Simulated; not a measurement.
# Hf_Si (−1) in a 72-atom cell of SiO2 (P3_121), part 2 of 2

Wanted: the geometry of Hf_Si at charge −1 in SiO2 (P3_121), and the states that it brings. We take a cell of 72 host atoms with 1 Si taken out and 1 Hf put in.

Plane-wave PAW DFT, r2SCAN; relaxation and single points of a defect supercell at fixed charge in a uniform background.

So far: Set-up; Relaxation, r2SCAN.

## (3) Levels and charges at this geometry

Level of this step: plane-wave PAW DFT, r2SCAN; single point of a charged defect supercell on the structure relaxed with r2SCAN; PAW set soft_1.

Defect states can disperse in a cell of this size, so the energy is taken again at a 2×2×2 shifted mesh, on the relaxed structure. This run also reports how far each state near the gap is spread, and the spin density at the nuclei.

The sampling is now a 2×2×2 shifted mesh.

qm1_M1.point/input.yaml reads:

```yaml
crystal:
  checkpoint: "../qm1_M1.relax.run"
  host: checkpoint
total_charge: -1
basis:
  ecutwfc: 500
  xc_grid: 2
hamiltonian:
  xc: r2scan
  pseudopotentials: { kind: paw, paw: { folder: soft_1 } }
kpoints:
  mp_grid: { grid: [2, 2, 2], shift: [0.5, 0.5, 0.5] }
magnetization:
  spin_polarized: true
  initial_magnetization: 1
  spin_locking: { lock_magnetization: hard }
scf:
  occupations: { method: fermi_dirac, width: 0.01 }
  max_iter: 80
output:
  forces: true
  eigenvalues: true
  charged_corrections:
    epsilon: [2.49, 2.49, 2.52]
    static_epsilon: [4.64, 4.64, 4.86]
    defect_position: [0.265514, 0.265514, 0.5]
  eigenstates: { localisation: true }
  populations: true
  efg: {}
  band_densities: [{ bands: [v1, v1] }, { bands: [c1, c1] }]
  write_density: true
  write_potential: true
  volumetric_format: npy
checkpoint:
  read: "../qm1_M1.relax.run"
  write: "../qm1_M1.point.run"
  compress: false
  write_wavefunctions: false
  write_every: 100000
```

The run is started by

```sh
$ dft run input.yaml --threads 4 --pin off --max-ram 15073MiB --backend cpu --events-out ev --progress --plain --runs-dir out
```

Numbers of over 12 decimals in the logs are rounded to 6 here.

The log of the run:

```text
[...]
crystal.checkpoint: the structure is that of <dir>, a `relax` run, at its step 12: its result, under r2scan at a charge of -1 e; 72 atoms read, 0 with a starting moment; crystal.structure_sha256 for this input is
Hf: output.efg is read without spin–orbit coupling, which moves field gradients at and beside such atoms by some per cent and up to a factor of two; PAW files take it under magnetization.noncollinear and magnetization.spin_orbit
[...]
Crystal: 72 atoms, lattice volume = 908.797 Å³
Basis set: ecut = 500 eV, 23025 PW (Γ), exchange–correlation on 144×144×160 points (8 copies of the dense FFT grid, shifted against one another)
Bands: 276, of which v1, the nominal top of the filled ones, is band 204 counted from 1 (203 counted from 0)
Symmetry: 1 space group operations
[...]
k-points: 4 of 8 (time reversal used)
[...]
Stability of the state it starts from, as read at its close in the collinear treatment: not read, because the mixer in use, unlike msr1, does not test its closes by its own steps (another_mixer); its run was given moments
Starting moments: Σ|m| = 1 μB on 72 of 72 sites; this step starts from the density that it was given
[...]
SCF iter   8: F=-57809.033182 eV  HF=-57809.033182 eV  |F-HF|=2.00e-9  |Δ(HF+E_count)|=   4.48e-8  Δρ=8.85e-7 (↑8.85e-7 ↓8.69e-7)  dr2=2.09e-8  dr2_τ=3.43e-10  dr2_m=9.81e-11  M=1.000 μB ∫|m|=1.046 μB  ethr=2.38e-11  ⟨swp⟩=8.2  Hψ=13002  notcnv=0
SCF 1 converged in 8 iterations: F = -57809.033182 eV  dr2 = 2.09e-8
[...]
this state was not tested for a lower state beside it, because the mixer in use, unlike msr1, does not test its closes by its own steps (another_mixer; see scf.mixing.algorithm and scf.lower_state_search)
SCF converged after 8 iterations
Magnetization: 1.0000 μB (204.0000 up, 203.0000 down)
Absolute magnetization: 1.0537 μB (∫|ρ↑−ρ↓|, with the PAW one-centre terms)
[...]
Per-site moments (μB) at R_I (Å): [(7.33006774307131e-5, 0.665405), (-0.000122001, 0.655624), (7.412057362543075e-5, 0.663908), [... 69 left out ...]
Free energy (F): -57809.033182 eV
[...]
Internal energy: -57809.033182 eV  (E = F + TS)
E sigma→0 (E₀):  -57809.033182 eV
Fermi energy:    8.493940 (↑ 8.649499, ↓ 5.951241) eV
[...]
--- Forces (eV/Å), atoms counted from 1 ---
  atom   1  Si    -0.00310667    -0.00420088    -0.00446185
  atom   2  Si    -0.02143195    -0.00877057    -0.00692120
  [... 1 atom left out ...]
  atom   4  O      0.01802700     0.01775625     0.01440794
  [... 4 atoms left out ...]
  atom   9  O     -0.02671864    -0.00074239     0.03077322
  atom  10  Hf     0.00764934     0.01166441     0.00212117
  [... 1 atom left out ...]
  atom  12  Si     0.00968125    -0.02597038     0.00679759
  [... 1 atom left out ...]
  atom  14  O      0.01194185    -0.01701610    -0.03131439
  atom  15  O      0.00126110     0.01230905    -0.01252503
  atom  16  O      0.00197810     0.02332595    -0.01547544
  [... 13 atoms left out ...]
  atom  30  Si    -0.03306668     0.00181178     0.02024245
  [... 7 atoms left out ...]
  atom  38  Si     0.02357763    -0.02248567    -0.02116174
  [... 34 atoms left out ...]
  max |Σ_I F_I| component: 8.46e-4 eV/Å
--- PAW observables at the nuclei: V_zz in 10²¹ V/m², potentials from the cell's mean, atoms counted from 1 ---
  [... 2 lines on atoms farther from the defect left out ...]
  atom   2  Si V_zz =    -2.847356   η = 0.1830   by run symmetry: allowed
            electrostatic potential = -1354.930957 V   contact ρ = 12845.683029 e/Å³   contact ρ_s (e/Å³): all electrons -0.034575, valence -0.033725
  [... 2 lines on atoms farther from the defect left out ...]
  atom   4  O  V_zz =    +4.517195   η = 0.2821   by run symmetry: allowed
[...]
atom   9  O  V_zz =    +4.293770   η = 0.4989   by run symmetry: allowed
[...]
atom  10  Hf V_zz =   +40.868722   η = 0.1108   by run symmetry: allowed
[...]
atom  12  Si V_zz =    -2.840643   η = 0.1849   by run symmetry: allowed
[...]
atom  14  O  V_zz =    +4.285907   η = 0.4999   by run symmetry: allowed
[...]
atom  15  O  V_zz =    +9.091129   η = 0.2364   by run symmetry: allowed
[...]
atom  16  O  V_zz =    +4.533474   η = 0.2856   by run symmetry: allowed
[...]
atom  30  Si V_zz =    -2.197306   η = 0.3611   by run symmetry: allowed
[...]
atom  38  Si V_zz =    -2.188607   η = 0.3589   by run symmetry: allowed
[...]
F Makov-Payne    = n/a  (the rows are of the electrons' constant alone; dft place-levels tells what screens the charge)
[...]
--- Band table (eV; the first three rows and the last of 8) ---
[...]
[... further k-points left out ...]
--- Löwdin populations: 72 sites ---
  site symbol       q [e]    m [muB]
     0     Si      2.2048     0.0011
     1     Si      2.2561     0.0087
  [... 1 atom left out ...]
     3      O      6.7666     0.0218
  [... 4 atoms left out ...]
     8      O      6.7657     0.0211
     9     Hf     24.8128     0.8102
  [... 1 atom left out ...]
    11     Si      2.2553     0.0079
  [... 1 atom left out ...]
    13      O      6.7657     0.0212
    14      O      6.7951     0.0025
    15      O      6.7667     0.0216
  [... 13 atoms left out ...]
    29     Si      2.2507     0.0026
  [... 7 atoms left out ...]
    37     Si      2.2504     0.0024
  [... 34 atoms left out ...]
  spilling = 0.012750 (of n_electrons = 407.000000)
--- Band densities, each state counted as filled ---
  window                                       electrons  max residual (eV)  cut levels
  bands: [v1, v1]                    1.000000 + 1.000000             4.2e-4           0
  bands: [c1, c1]                    1.000000 + 1.000000             4.7e-4           0
```

It took 5.6 min on 4 threads of Arm Neoverse V1, shared host; peak memory 6.5 GiB.

Under r2SCAN at a 2×2×2 shifted mesh the largest force component on this structure is 0.03 eV/Å.

From eigenstates.tsv, first k-point; energies on the run's zero. The participation number counts the atoms that a state is spread over, of 72; bands count from 0.

```csv
spin,band,energy (eV),occupation,participation,largest share on,share
down,197,2.267,1.00,23.1,O16,0.13
down,198,2.343,1.00,21.3,O16,0.12
down,199,2.413,1.00,10.0,O14,0.20
down,200,2.558,1.00,10.5,O9,0.19
down,201,2.614,1.00,7.3,O14,0.26
down,202,2.781,1.00,6.1,O16,0.27
down,203,9.400,0.00,12.6,Hf10,0.25
down,204,9.983,0.00,34.4,Hf10,0.12
down,205,10.397,0.00,55.9,O45,0.03
down,206,10.571,0.00,51.8,Hf10,0.04
down,207,10.827,0.00,36.8,Hf10,0.11
up,198,2.308,1.00,30.0,O9,0.06
up,199,2.394,1.00,10.0,O14,0.20
up,200,2.501,1.00,11.4,O9,0.19
up,201,2.547,1.00,9.0,O14,0.23
up,202,2.759,1.00,5.8,O4,0.28
up,203,7.877,1.00,3.4,Hf10,0.52
up,204,9.818,0.00,62.2,O67,0.03
up,205,10.248,0.00,37.2,Hf10,0.09
up,206,10.514,0.00,34.0,Hf10,0.12
up,207,10.616,0.00,6.1,Hf10,0.39
up,208,10.686,0.00,14.9,Hf10,0.23
```

Under r2SCAN at the first k-point of a 2×2×2 shifted mesh, the highest filled state is spin up, spread over 3 of 72 atoms, and the lowest empty one, 1.52 eV above it, is spin down, spread over 13 of 72 atoms.

Löwdin populations of the atoms near the centre, and their excess over far atoms of the same element, which can also hold differences between inequivalent host sites (the log counts sites from 0):

```csv
atom,distance from the centre (Å),electrons,excess
Hf10,0.16,24.813,-
O16,1.90,6.767,-0.028
O4,1.90,6.767,-0.028
O14,2.10,6.766,-0.029
O9,2.10,6.766,-0.029
Si2,3.08,2.256,0.049
Si12,3.08,2.255,0.048
Si30,3.23,2.251,0.044
```

The largest moments in the atoms' spheres: Hf10 0.17, O4 0.02, O14 0.02, O9 0.02, O16 0.02, O45 0.01 μB.

Contact couplings A = (2/3) μ0 ge μB gN μN ρs / (2S h), for each element's most abundant magnetic isotope:

```csv
atom,isotope,distance from the centre (Å),contact spin density (e/Å³),A (MHz)
Hf10,177Hf,0.16,24.0,646.4
O45,17O,3.43,0.310,-27.9
O32,17O,3.43,0.298,-26.8
O26,17O,3.56,0.185,-16.6
O9,17O,2.10,0.184,-16.6
O14,17O,2.10,0.183,-16.5
O51,17O,3.56,0.181,-16.3
O4,17O,1.90,0.170,-15.3
O16,17O,1.90,0.170,-15.3
O15,17O,3.43,0.0973,-8.7
```

Spin density in the ac plane at fractional y = 0.266, through the centre, with atoms of Si and Hf and O within 0.45 Å of it.

Ten even steps from '_' (0.00 e/Å³) to '@' (0.18 e/Å³), each cell a mean:
```
________________________________________________________
________________________________________________________
________________________________________________________
________________________________________________________
________________________________________________________
________________________________________________________
________________________________________________________
________________________________________________________
________________________________________________________
__________________..::::..______________________________
____________..--__++##==::..____________________________
______..::....--..##@@++::______________________________
______..::--..--::..--..________________________________
________....__..::______________________________________
________________________________________________________
________________________________________________________
________________________________________________________
________________________________________________________
________________________________________________________
________________________________________________________
________________________________________________________
________________________________________________________
________________________________________________________
________________________________________________________
```
Columns run along a (9.8 Å), rows up along c (10.8 Å). Atoms in or near the plane, at fractional coordinates: Si at (0.27, 0.00), Si at (0.00, 0.33), Hf at (0.28, 0.50), Si at (0.01, 0.83), O at (0.43, 0.94), Si at (0.77, 0.99), Si at (0.52, 0.32), O at (0.93, 0.44), Si at (0.77, 0.50), Si at (0.50, 0.83), O at (0.93, 0.93).

Electrostatic potential energy in the ac plane at fractional y = 0.266, through the centre, with atoms of Si and Hf and O within 0.45 Å of it. With pseudopotentials it is smooth inside the atoms' cores, unlike the true potential.

Ten even steps from '0' (-32 eV) to '9' (10 eV), each cell a mean:
```
9999840211312699998403213126
7887434336200377875432252002
2255116888743212551267886323
1115569999974010265699999850
1116899999984010379999999851
3358999999987534689999999875
7789999999999877899999999998
9999999999999999999999999999
9999999989999999999999999999
9999987667899999999887789999
9999852113689999998731147999
9999731331489999998403305779
9999841221589999998512213014
7889874224787888886543353001
2368888778886533563268887423
0027899999986122156689999851
0027999999986122058999999851
3468999999997522479999999975
7789999999999875689999999998
9999999999999985689999999999
9999999999999999999999999999
9999987678999999999887789999
9999862114799999998742257999
9999830431688999998403216899
```
Columns run along a (9.8 Å; values clipped at the 3rd and 97th percentile), rows up along c (10.8 Å). Atoms in or near the plane, at fractional coordinates: Si at (0.27, 0.00), Si at (0.00, 0.33), Hf at (0.28, 0.50), Si at (0.01, 0.83), O at (0.43, 0.94), Si at (0.77, 0.99), Si at (0.52, 0.32), O at (0.93, 0.44), Si at (0.77, 0.50), Si at (0.50, 0.83), O at (0.93, 0.93).

Valence density in the ac plane at fractional y = 0.266, through the centre, with atoms of Si and Hf and O within 0.45 Å of it. It is the smooth field of the valence electrons, not physical close to the nuclei.

Ten steps, logarithmic in the rise over the least value, from '0' (0 e/Å³) to '9' (31 e/Å³), each cell a mean:
```
1001221112455310011210124553
2112443112455421123321124664
2123443111244311234431113443
1112332000112101223320001122
1111110000001111111100000011
2211000000000122110000000001
2210000000000122200000000001
1110000000000111100000000000
0000000000000000000000000000
0000001111000000000011100000
0000014664100000000011110000
0000037997310000000110012221
1000126996211100001211124554
2101123442222211123331124665
2112221100123321234431112443
1112221000012211123321000121
1111110000001101111100000011
2211000000000122210000000011
2210000000000123320000000001
1110000000000123320000000001
0000000000000011110000000000
0000001111000000000011100000
0000001111000000000011110000
0000010001222100000100011211
```
Columns run along a (9.8 Å), rows up along c (10.8 Å). Atoms in or near the plane, at fractional coordinates: Si at (0.27, 0.00), Si at (0.00, 0.33), Hf at (0.28, 0.50), Si at (0.01, 0.83), O at (0.43, 0.94), Si at (0.77, 0.99), Si at (0.52, 0.32), O at (0.93, 0.44), Si at (0.77, 0.50), Si at (0.50, 0.83), O at (0.93, 0.93).

## (4) Outcome

| Quantity | Value |
| --- | --- |
| charge | −1 |
| total moment | 1.00 μB, locked in the input |
| energy gained in the first finished relaxation of this state as set up | 13.78 eV, from the randomly displaced start |
| largest displacement from the ideal sites | 0.68 Å |
| neighbours of Hf10 | O 1.99, O 1.99, O 2.00, O 2.00, Si 3.16, Si 3.17, Si 3.18, Si 3.18 Å |
| move of Hf10 off its site | 0.17 Å |
| highest filled state at the first k-point | spin up, spread over 3 of 72 atoms |
| lowest empty state at the first k-point | 1.52 eV above it, spin down, spread over 13 of 72 atoms |
| largest contact hyperfine coupling | 646 MHz (177Hf, Hf10) |

At charge −1 the cell relaxes by 13.78 eV from its start (a figure that depends in part on that start) in its first finished relaxation; after the last one (r2SCAN) atoms stand up to 0.68 Å from the ideal sites; at the first k-point the highest filled state is spread over 3 of 72 atoms and the lowest empty one lies 1.52 eV above it. The energy fell by 13.781 eV from the randomly displaced start; against the sites as typed, O14 ends farthest off, by 0.68 Å, once the mean shift is taken out. Limits: r2SCAN makes the gap too small and tends to spread out bound carriers; spin–orbit coupling, which can matter with heavy atoms, is left out.

[Logs are printed without paths, hosts, clocks, repeated set-up lines and the standing remarks that a program may print on its own settings, such as how far it seeks lower states.]

[Hosts, paths, dates, database ids (printed as entryN), source tags and the programs' standing remarks are cut or masked in the printed files.]

[A defect's name tells the site on which it was built; relaxed atoms can leave that site.]

[For some hosts the program warned that the k-mesh of the response run may be too coarse for force constants and the static dielectric constant; such warnings are not shown here.]
